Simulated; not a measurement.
# Collinear magnetic orders of CeB2Rh3, part 3 of 3

Aim: find out whether CeB2Rh3 carries moments, and which collinear order costs least.

Plane-wave spin-polarised DFT; first run at PBE with U = 6 eV on Ce f; each input names its own settings.

So far, largest site moment (μB): step 2 (start 1: ferro +) 1.04; step 4 (run 3 (antiferro q=(0,0,1/2) +−)) 0.965; step 5 (order 4, typed as antiferro q=(0,1/2,0) +−) 1.03; step 6 (start 5: ferro +) 1.04.

The database entry behind the starting cell differs from later determinations by our own check (a about 0.4 % long), so it need not match the best structure at ambient conditions.

In doubt: a part-filled 4f shell, where there is one, can sit in one of many states (step 7), so energies may not be the lowest and differences between runs may mislead; couplings from runs with rigid moments are approximate, which bears on exchange couplings and what follows from them; derivatives with an open 4f shell can jump between states (in some of the runs), which bears on exchange couplings and what follows from them.

**7. Order 6, typed as antiferro q=(0,0,1/2) +−**

Level of this step: PBE with U = 6 eV on Ce f; plane-wave spin-polarised DFT, collinear, default PAW files, self-consistent single point.

The same order again, its shells started from the orbital state of the lowest run.

Input file input.yaml:

```yaml
crystal:
  lattice:
    - [5.499, 0.0, 0.0]
    - [-2.7495, 4.7622736954, 0.0]
    - [0.0, 0.0, 6.17]
  atoms:
    - { symbol: Ce, position: [0.0, 0.0, 0.0], spin: 1.0 }
    - { symbol: Ce, position: [0.0, 0.0, 0.5], spin: -1.0 }
    - { symbol: B, position: [0.3333333333, 0.6666666667, 0.0] }
    - { symbol: B, position: [0.3333333333, 0.6666666667, 0.5] }
    - { symbol: B, position: [0.6666666667, 0.3333333333, 0.0] }
    - { symbol: B, position: [0.6666666667, 0.3333333333, 0.5] }
    - { symbol: Rh, position: [0.5, 0.0, 0.25] }
    - { symbol: Rh, position: [0.5, 0.0, 0.75] }
    - { symbol: Rh, position: [0.5, 0.5, 0.25] }
    - { symbol: Rh, position: [0.5, 0.5, 0.75] }
    - { symbol: Rh, position: [0.0, 0.5, 0.25] }
    - { symbol: Rh, position: [0.0, 0.5, 0.75] }
magnetization:
  spin_polarized: true
kpoints:
  mp_grid: { grid: [8, 8, 6] }
hamiltonian:
  xc: pbe
  hubbard:
    occupation_matrices:
      a0_more:
        matrix:
          - [0.6935, -0.0003, 0.0, -0.0002, 0.0, -0.4412, 0.0]
          - [-0.0003, 0.0076, 0.0, -0.0003, 0.0, 0.0002, 0.0]
          - [0.0, 0.0, 0.0076, 0.0, 0.0003, 0.0, 0.0]
          - [-0.0002, -0.0003, 0.0, 0.0119, 0.0, 0.0002, 0.0]
          - [0.0, 0.0, 0.0003, 0.0, 0.0119, 0.0, 0.0]
          - [-0.4412, 0.0002, 0.0, 0.0002, 0.0, 0.2972, 0.0]
          - [0.0, 0.0, 0.0, 0.0, 0.0, 0.0, 0.006]
      a0_less:
        matrix:
          - [0.0058, 0.0, 0.0, 0.0, 0.0, 0.0005, 0.0]
          - [0.0, 0.0068, 0.0, 0.0, 0.0, 0.0, 0.0]
          - [0.0, 0.0, 0.0069, 0.0, 0.0, 0.0, 0.0]
          - [0.0, 0.0, 0.0, 0.0105, 0.0, 0.0, 0.0]
          - [0.0, 0.0, 0.0, 0.0, 0.0105, 0.0, 0.0]
          - [0.0005, 0.0, 0.0, 0.0, 0.0, 0.0104, 0.0]
          - [0.0, 0.0, 0.0, 0.0, 0.0, 0.0, 0.0057]
    sites:
      - { site: 0, l: f, u_eff: 6.0, starting_ns: [{ spin: up, occupation_matrix: a0_more }, { spin: down, occupation_matrix: a0_less }] }
      - { site: 1, l: f, u_eff: 6.0, starting_ns: [{ spin: up, occupation_matrix: a0_less }, { spin: down, occupation_matrix: a0_more }] }
scf:
  occupations: { method: fermi_dirac, width: 0.05 }
  lower_state_search: "off"
checkpoint:
  write: ground.run
  compress: false
  write_wavefunctions: false
  write_every: 100000
```

Command:

```console
$ dft run input.yaml --threads 4 --pin off --max-ram 8192MiB --backend cpu --events-out ev --progress --plain --runs-dir out
```

Numbers of over 12 decimals in the logs are rounded to 6 here.

The program printed:

```text
[...]
Crystal: 12 atoms, lattice volume = 161.578 Å³
Basis set: ecut = 420 eV, 3123 PW (Γ)
Bands: 84, of which v1, the nominal top of the filled ones, is band 69 counted from 1 (68 counted from 0)
Symmetry: 4 space group operations
k-points: 114 of 384
[...]
Starting moments: Σ|m| = 2 μB on 2 of 12 sites
[...]
k-point 1 ↑: bands = [... 65 lower, 17.7128, 17.7128, 18.6046, 18.7447, 18.7447, 18.8421, 18.8421, 19.0739, ... 15 higher]
  k-point 2 ↑: bands = [... 65 lower, 18.2325, 18.2325, 18.7633, 19.0815, 19.1024, 19.1357, 19.1357, 19.4790, ... 15 higher]
  k-point 113 ↓: bands = [... 65 lower, 17.4629, 17.5528, 17.6024, 18.5856, 18.9294, 19.0368, 19.0391, 20.2346, ... 15 higher]
Occupation matrices written to <dir>
[key lines of the parts left out:]
SCF converged after 17 iterations (15 of them on 84 bands)
Magnetization: -0.0000 μB (69.0000 up, 69.0000 down)
Free energy (F): -52198.288349 eV
Fermi energy:    18.707903 eV
```

The job ended after 2.9 min (4 threads of Arm Neoverse V1, shared host; peak memory 2.8 GiB).

The run ends antiferromagnetic, with moments up to 0.965 μB, 2.33 meV an atom above the first run in free energy.

It ends on the same state as the earlier run of this order.

**8. Ranking**

Lowest of the starts tried; no proof of the ground state. Ranking, by row:

```
             typed order        final state  order kept  energy over the lowest (meV an atom)  energy (meV a magnetic atom)  largest moment (μB)  net moment (μB a cell)  atoms
antiferro q=(0,1/2,0) +-  antiferromagnetic         yes                                     0                             0                1.035                       0     12
                 ferro +      ferromagnetic         yes                                 0.013                          0.08                1.041                   1.084      6
antiferro q=(0,0,1/2) +-  antiferromagnetic         yes                                 2.339                         14.03                0.965                       0     12
```

**9. Check by the couplings**

Couplings from a run on the lowest state (rigid moments), the nearest shells, then any above a tenth of the largest J:

```
 pair  distance (Å)  mean J (meV)  range within the shell (meV)
Ce–Ce          3.08          6.91                             0
Ce–Ce          5.50        0.0372                         0.015
Ce–Ce          6.17          1.91                             0
Ce–Ce          6.31        0.0473                         0.058
Ce–Ce          8.26        0.0111                         0.018
Ce–Ce          9.26         0.491                             0
Ce–Ce          9.52       0.00733                             0
Ce–Ce         10.01       0.00321                             0
```

With E = −Σ J e·e over ordered pairs, summed pair by pair out to 11.35 Å, the orders cost (meV a magnetic atom):

```
             typed order  self-consistent  from the couplings
antiferro q=(0,1/2,0) +-              0.0                 0.0
                 ferro +              0.1                -1.0
antiferro q=(0,0,1/2) +-             14.0                29.6
```

**10. What came out**

```yaml
lowest_state_found: antiferromagnetic (typed antiferro q=(0,1/2,0) +−)
largest_site_moment_in_that_state: 1.03 μB
net_moment_a_cell_in_that_state: 0 μB
next_state: ferromagnetic, 0.0800 meV a magnetic atom higher
```

What this shows: Of the runs that finished, the antiferromagnetic state from the start «antiferro q=(0,1/2,0) +−» lies lowest, with moments up to 1.03 μB, 0.080 meV a magnetic atom below the next, a ferromagnetic state. The two lowest states lie so close that the mesh, the functional or spin–orbit coupling could swap them. A coupling run on the lowest state with moments reads a negative rotation (-2.1 meV a cell at q = (0.00, 0.00, 0.00) of its cell, a point of a coarse mesh), so another order, collinear or not, may lie lower; for orders in the ranking the self-consistent energies outweigh this reading. The couplings rank the orders otherwise than the self-consistent runs; why was not tested. Not in the ranking, since the run did not finish: «antiferro q=(0,1/2,1/2) +−». These are free energies at a smearing of 0.05 eV; extrapolated to zero width the step to the next state is 0.492 meV a magnetic atom.

Caveats: Only free energies at a smearing of 0.05 eV are compared; with states at the Fermi level the differences shift at zero width. Only 3 distinct collinear end states were compared; further patterns, canted and longer-period orders are not in the ranking. The cell is a database entry; whether it is the phase that this substance takes at low temperature was not checked, so the results belong to this structure alone. The program's own search for lower states was off in the run that this rests on. Compounds of Ce, Sm and Yb can be of mixed valence; a U then imposes a local moment that the real crystal need not have. Open f shells have many stationary orbital fillings and no spin–orbit coupling acts here, so the state need not be the lowest and spin-only moments miss the orbital part.

[Logs and program files are shortened in this print: banners, set-up blocks, solver, clock and traceback lines can be left out without a mark of their own.]

[Logs are printed without paths, hosts, clocks, repeated set-up lines and the standing remarks that a program may print on its own settings, such as how far it seeks lower states.]

[Hosts, paths, dates, database ids (printed as entryN), source tags and the programs' standing remarks are cut or masked in the printed files.]

[Where a cell is said to come from a database of computed structures, the database is the Materials Project.]
